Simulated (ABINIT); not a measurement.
# Beyond one shot: ZnSe (Stilleite)

Wanted: G0W0 and self-consistent gaps of ZnSe (Stilleite), with the cost of the cycles.

Calculated with ABINIT 10.8.3; PBE and many-body steps on it, plane waves.

**The experiments to reproduce.**

- Gap 2.695 ± 0.003 eV: excitonic gap from free-exciton PL, not corrected for exciton binding; photoluminescence; 300 K; bulk crystal (Bridgman-grown crystal, polished and etched) (“Alloy Disordering Effects on the Thermal Conductivity and Energy Gap Temperature Dependence of Cd1−xZnxSe Ternary Crystals Grown by the Bridgman Method”, 2023, pmc:10253836).

Most raw output is cut from this account.

**1. Starting point**

The structure is cubic, space group F-43m (No. 216). The conventional cell has a = 5.668 Å, b = 5.668 Å, c = 5.668 Å, α = 90.00°, β = 90.00°, γ = 90.00°. Zn has 4 Se at 2.45 Å nearest. Nearest to Se lie 4 Zn at 2.45 Å. Farther neighbours and most contacts between anions are not listed.

Structure file:

```cif
data_structure
_symmetry_space_group_name_H-M 'F-43m'
_symmetry_Int_Tables_number 216
_cell_length_a 5.6676
_cell_length_b 5.6676
_cell_length_c 5.6676
_cell_angle_alpha 90.000
_cell_angle_beta 90.000
_cell_angle_gamma 90.000
_cell_volume 182.05
loop_
_atom_site_label
_atom_site_type_symbol
_atom_site_symmetry_multiplicity
_atom_site_Wyckoff_symbol
_atom_site_fract_x
_atom_site_fract_y
_atom_site_fract_z
_atom_site_occupancy
Zn1 Zn 4 a 0.00000 0.00000 0.00000 1
Se1 Se 4 d 0.25000 0.25000 0.75000 1
```

The cell and positions come from the Crystallography Open Database and are kept as given unless a step says otherwise.

**2. Empty states on the mesh, 4×4×4 mesh, 149 bands**

This step: ABINIT 10.8.3; DFT, PBE, plane waves, norm-conserving pseudopotentials.

The sums over transitions need many empty states on a uniform mesh; this step solves for them.

The input, run.abi:

```
acell 3*1.0 Angstrom
rprim 
  -0.000000000000 2.833800000000 2.833800000000
  2.833800000000 0.000000000000 2.833800000000
  2.833800000000 2.833800000000 -0.000000000000
ntypat 2
znucl 30 34
natom 2
typat 1 2
xred 
  0.000000000000 0.000000000000 0.000000000000
  0.250000000000 0.250000000000 0.250000000000
pp_dirpath "pseudos"
pseudos "Zn.upf, Se.upf"
ecut 48
ngkpt 4 4 4
nshiftk 1
shiftk 0 0 0
kptopt 1
chksymbreak 0
irdden 1
istwfk *1
nband 149
prtvol 0
optdriver 6
gwr_task "HDIAGO"
paral_kgb 0
occopt 1
indata_prefix "in"
outdata_prefix "out"
tmpdata_prefix "tmp"
```

Run with:

```
OMP_NUM_THREADS=1 mpirun -n 8 abinit run.abi > log
```

Run time: 96 s. Hardware: 8 MPI ranks of Intel Xeon Platinum 8488C (Sapphire Rapids), shared host; peak memory 11 GiB.

This step gave:

```
gap                                                           : 1.289 eV
k of the valence top                                          : 0, 0, 0
k of the conduction bottom                                    : 0, 0, 0
least direct gap                                              : 1.289 eV
k points computed                                             : 8
lowest point of the top converged band, above the valence top : 98.7492 eV
```

On this mesh the gap is 1.289 eV.

The density comes from a self-consistent run that is not shown.

**3. Screening, 4×4×4 mesh, 141 bands, screening to 163.3 eV**

The RPA dielectric matrix is built and inverted for each q.

This step: RPA screening on PBE, plane waves, norm-conserving pseudopotentials.

run.abi, as its differences from that of step 2:

```diff
@@ -20,10 +20,11 @@
 chksymbreak 0
-irdden 1
 istwfk *1
-nband 149
-prtvol 0
-optdriver 6
-gwr_task "HDIAGO"
-paral_kgb 0
 occopt 1
+irdwfk 1
+optdriver 3
+nband 141
+ecuteps 6
+inclvkb 2
+awtr 1
+symchi 1
 indata_prefix "in"
```

The job ended after 45 s (8 MPI ranks; peak memory 2.1 GiB).

This step gave:

```
ε∞ with local fields, on this mesh, along the program's q direction : 13.53
the same without local fields                                       : 14.48
plasma frequency                                                    : 36.51 eV
plane waves in the screening matrix                                 : 181
```

Local fields lower ε∞ by 7 %. On a Γ-centred mesh this coarse the value itself is usually too large, while a short band sum pulls it down.

**4. G0W0**

The self-energy is evaluated for the states that the input lists, and the levels follow from it, in one-shot runs by the linearised quasiparticle equation.

This step: G0W0 on PBE, plane waves, norm-conserving pseudopotentials.

run.abi, as its differences from that of step 3:

```diff
@@ -23,8 +23,15 @@
 irdwfk 1
-optdriver 3
+optdriver 4
 nband 141
+gwcalctyp 0
+ecutsigx 48
+symsigma 1
+nkptgw 1
+kptgw 
+  0.0000000000 0.0000000000 0.0000000000
+bdgw 
+  20 26
 ecuteps 6
-inclvkb 2
-awtr 1
-symchi 1
+irdscr 1
+ppmodel 1
 indata_prefix "in"
```

The job ended after 5.5 s (8 MPI ranks; peak memory 1.3 GiB).

Numbers from this step:

| Item | Value |
| --- | --- |
| G0W0 gap on the points computed | 2.009 eV |
| starting gap on the mesh | 1.289 eV |
| k of the valence top | 0, 0, 0 |
| k of the conduction bottom | 0, 0, 0 |
| Z at the valence top | 0.801 |
| Z at the conduction bottom | 0.818 |
| least direct G0W0 gap on the computed points | 2.009 eV |

The gap on the mesh goes from 1.29 eV to 2.01 eV, a correction of +0.72 eV.

**5. evGW0, cycle 1**

This step: evGW0 on PBE, plane waves, norm-conserving pseudopotentials.

run.abi, as its differences from that of step 4:

```diff
@@ -25,10 +25,24 @@
 nband 141
-gwcalctyp 0
+gwcalctyp 10
 ecutsigx 48
 symsigma 1
-nkptgw 1
+nkptgw 8
 kptgw 
   0.0000000000 0.0000000000 0.0000000000
+  0.2500000000 0.0000000000 0.0000000000
+  0.5000000000 0.0000000000 0.0000000000
+  0.2500000000 0.2500000000 0.0000000000
+  0.5000000000 0.2500000000 0.0000000000
+  -0.2500000000 0.2500000000 0.0000000000
+  0.5000000000 0.5000000000 0.0000000000
+  -0.2500000000 0.5000000000 0.2500000000
 bdgw 
-  20 26
+  15 32
+  15 32
+  15 32
+  15 32
+  15 32
+  15 32
+  15 32
+  15 32
 ecuteps 6
```

Elapsed: 2.1 min, on 8 MPI ranks; peak memory 3.7 GiB.

Numbers from this step:

| Property | Result |
| --- | --- |
| quasiparticle gap on the mesh | 2.185 eV |
| gap of the density functional on the mesh | 1.289 eV |
| k of the valence top | 0, 0, 0 |
| k of the conduction bottom | 0, 0, 0 |
| Z at the valence top | 0.801 |
| Z at the conduction bottom | 0.818 |
| least direct quasiparticle gap on the computed points | 2.185 eV |

Against G0W0 in ABINIT (4×4×4 mesh, 141 bands, screening to 163.3 eV, Godby-Needs plasmon pole), the gap moves by +0.176 eV. This first cycle still uses the starting levels; it takes the full correction, at all points of the mesh, and its linearised value is 2.009 eV.

**6. evGW0, cycle 2**

The corrected levels of the last cycle go back in.

run.abi, as its differences from that of step 5:

```diff
@@ -50,2 +50,3 @@
 ppmodel 1
+irdqps 1
 indata_prefix "in"
```

Run time: 2.1 min. Hardware: 8 MPI ranks; peak memory 3.7 GiB; 17 min of CPU time.

Numbers from this step:

| Item | Value |
| --- | --- |
| quasiparticle gap on the mesh | 2.122 eV |
| gap of the density functional on the mesh | 1.289 eV |
| k of the valence top | 0, 0, 0 |
| k of the conduction bottom | 0, 0, 0 |
| least direct quasiparticle gap on the computed points | 2.122 eV |

Against the cycle before, the gap moves by −0.063 eV.

**7. evGW0, cycle 3**

run.abi is that of step 6.

It took 2 min on 8 MPI ranks; peak memory 3.7 GiB; 16 min of CPU time.

Numbers from this step:

| Property | Result |
| --- | --- |
| quasiparticle gap on the mesh | 2.126 eV |
| gap of the density functional on the mesh | 1.289 eV |
| k of the valence top | 0, 0, 0 |
| k of the conduction bottom | 0, 0, 0 |
| least direct quasiparticle gap on the computed points | 2.126 eV |

Against the cycle before, the gap moves by +0.004 eV.

**8. Screening, 4×4×4 mesh, 141 bands, screening to 163.3 eV**

This step: RPA screening on PBE, plane waves, norm-conserving pseudopotentials.

The input, run.abi:

```
acell 3*1.0 Angstrom
rprim 
  -0.000000000000 2.833800000000 2.833800000000
  2.833800000000 0.000000000000 2.833800000000
  2.833800000000 2.833800000000 -0.000000000000
ntypat 2
znucl 30 34
natom 2
typat 1 2
xred 
  0.000000000000 0.000000000000 0.000000000000
  0.250000000000 0.250000000000 0.250000000000
pp_dirpath "pseudos"
pseudos "Zn.upf, Se.upf"
ecut 48
ngkpt 4 4 4
nshiftk 1
shiftk 0 0 0
kptopt 1
chksymbreak 0
istwfk *1
occopt 1
irdwfk 1
optdriver 3
nband 141
ecuteps 6
inclvkb 2
awtr 1
symchi 1
gwcalctyp 10
mbpt_sciss 1.050 eV
nqptdm 1
qptdm 
  0 0 0
indata_prefix "in"
outdata_prefix "out"
tmpdata_prefix "tmp"
```

Run time: 12 s. Hardware: 8 MPI ranks; peak memory 2 GiB; 89 s of CPU time.

This step gave:

```
ε∞ with local fields, on this mesh, along the program's q direction : 9.866
the same without local fields                                       : 10.57
plasma frequency                                                    : 36.51 eV
plane waves in the screening matrix                                 : 181
```

This screening uses the functional's bands under a rigid shift, the mean opening of the cycle before.

**9. Screening, 4×4×4 mesh, 141 bands, screening to 163.3 eV**

This step: RPA screening on PBE from quasiparticle energies, plane waves, norm-conserving pseudopotentials.

run.abi, as its differences from that of step 8:

```diff
@@ -29,7 +29,13 @@
 symchi 1
+irdqps 1
 gwcalctyp 10
-mbpt_sciss 1.050 eV
-nqptdm 1
+nqptdm 7
 qptdm 
-  0 0 0
+  0.2500000000 0.0000000000 0.0000000000
+  0.5000000000 0.0000000000 0.0000000000
+  0.2500000000 0.2500000000 0.0000000000
+  0.5000000000 0.2500000000 0.0000000000
+  -0.2500000000 0.2500000000 0.0000000000
+  0.5000000000 0.5000000000 0.0000000000
+  -0.2500000000 0.5000000000 0.2500000000
 indata_prefix "in"
```

The input, mrgscr.stdin:

```
2
merged
q0_SCR
out_SCR
1
```

Run with:

```
OMP_NUM_THREADS=1 mpirun -n 8 abinit run.abi > log; mrgscr < mrgscr.stdin
```

The job ended after 32 s (8 MPI ranks; peak memory 2 GiB).

This step gave:

| Item | Value |
| --- | --- |
| plasma frequency | 36.51 eV |
| plane waves in the screening matrix | 181 |

This screening reads the quasiparticle levels of the cycle before.

**10. evGW, cycle 1**

This step: evGW on PBE, plane waves, norm-conserving pseudopotentials.

run.abi, as its differences from that of step 9:

```diff
@@ -23,12 +23,10 @@
 irdwfk 1
-optdriver 3
+optdriver 4
 nband 141
-ecuteps 6
-inclvkb 2
-awtr 1
-symchi 1
-irdqps 1
 gwcalctyp 10
-nqptdm 7
-qptdm 
+ecutsigx 48
+symsigma 1
+nkptgw 8
+kptgw 
+  0.0000000000 0.0000000000 0.0000000000
   0.2500000000 0.0000000000 0.0000000000
@@ -40,2 +38,15 @@
   -0.2500000000 0.5000000000 0.2500000000
+bdgw 
+  15 32
+  15 32
+  15 32
+  15 32
+  15 32
+  15 32
+  15 32
+  15 32
+ecuteps 6
+irdscr 1
+ppmodel 1
+irdqps 1
 indata_prefix "in"
```

Run with:

```
OMP_NUM_THREADS=1 mpirun -n 8 abinit run.abi > log
```

Run time: 1.7 min. Hardware: 8 MPI ranks; peak memory 3.7 GiB; 14 min of CPU time.

Numbers from this step:

```yaml
quasiparticle_gap_on_the_mesh: 2.323 eV
gap_of_the_density_functional_on_the_mesh: 1.289 eV
k_of_the_valence_top: 0, 0, 0
k_of_the_conduction_bottom: 0, 0, 0
least_direct_quasiparticle_gap_on_the_computed_points: 2.323 eV
```

Against G0W0 in ABINIT (4×4×4 mesh, 141 bands, screening to 163.3 eV, Godby-Needs plasmon pole), the gap moves by +0.314 eV.

**11. Screening, 4×4×4 mesh, 141 bands, screening to 163.3 eV**

This step: RPA screening on PBE, plane waves, norm-conserving pseudopotentials.

The input, run.abi:

```
acell 3*1.0 Angstrom
rprim 
  -0.000000000000 2.833800000000 2.833800000000
  2.833800000000 0.000000000000 2.833800000000
  2.833800000000 2.833800000000 -0.000000000000
ntypat 2
znucl 30 34
natom 2
typat 1 2
xred 
  0.000000000000 0.000000000000 0.000000000000
  0.250000000000 0.250000000000 0.250000000000
pp_dirpath "pseudos"
pseudos "Zn.upf, Se.upf"
ecut 48
ngkpt 4 4 4
nshiftk 1
shiftk 0 0 0
kptopt 1
chksymbreak 0
istwfk *1
occopt 1
irdwfk 1
optdriver 3
nband 141
ecuteps 6
inclvkb 2
awtr 1
symchi 1
gwcalctyp 10
mbpt_sciss 1.274 eV
nqptdm 1
qptdm 
  0 0 0
indata_prefix "in"
outdata_prefix "out"
tmpdata_prefix "tmp"
```

The job ended after 9.6 s (8 MPI ranks; peak memory 2.1 GiB).

This step gave:

```
ε∞ with local fields, on this mesh, along the program's q direction : 9.399
the same without local fields                                       : 10.06
plasma frequency                                                    : 36.51 eV
plane waves in the screening matrix                                 : 181
```

This screening uses the functional's bands under a rigid shift, the mean opening of the cycle before.

**12. Screening, 4×4×4 mesh, 141 bands, screening to 163.3 eV**

This step: RPA screening on PBE from quasiparticle energies, plane waves, norm-conserving pseudopotentials.

run.abi, as its differences from that of step 11:

```diff
@@ -29,7 +29,13 @@
 symchi 1
+irdqps 1
 gwcalctyp 10
-mbpt_sciss 1.274 eV
-nqptdm 1
+nqptdm 7
 qptdm 
-  0 0 0
+  0.2500000000 0.0000000000 0.0000000000
+  0.5000000000 0.0000000000 0.0000000000
+  0.2500000000 0.2500000000 0.0000000000
+  0.5000000000 0.2500000000 0.0000000000
+  -0.2500000000 0.2500000000 0.0000000000
+  0.5000000000 0.5000000000 0.0000000000
+  -0.2500000000 0.5000000000 0.2500000000
 indata_prefix "in"
```

mrgscr.stdin is that of step 9.

Run with:

```
OMP_NUM_THREADS=1 mpirun -n 8 abinit run.abi > log; mrgscr < mrgscr.stdin
```

Run time: 30 s. Hardware: 8 MPI ranks; peak memory 2 GiB; 3.9 min of CPU time.

Numbers from this step:

```yaml
plasma_frequency: 36.51 eV
plane_waves_in_the_screening_matrix: 181
```

This screening reads the quasiparticle levels of the cycle before.

[end of part 1 of 2]

[Paths, hosts, dates, memory and timing lines, banners, echoed tables and standing remarks are left out of the program output.]

[Logs are printed without paths, hosts, clocks, repeated set-up lines and the standing remarks that a program may print on its own settings, such as how far it seeks lower states.]

[Runs of the session that timed out or met a known fault of the program may be left out.]

[Hosts, paths, dates, database ids (printed as entryN), source tags and the programs' standing remarks are cut or masked in the printed files.]

[G0W0 gaps are taken among the corrected bands and points alone; a level outside them can change the order at an edge.]

[Where the unnamed code stands beside ABINIT at settings called matched, ABINIT's density can come from a denser mesh and the files from another edition; pairs whose starting gaps differed by over 0.03 eV were left out, so agreement reads better than it is.]
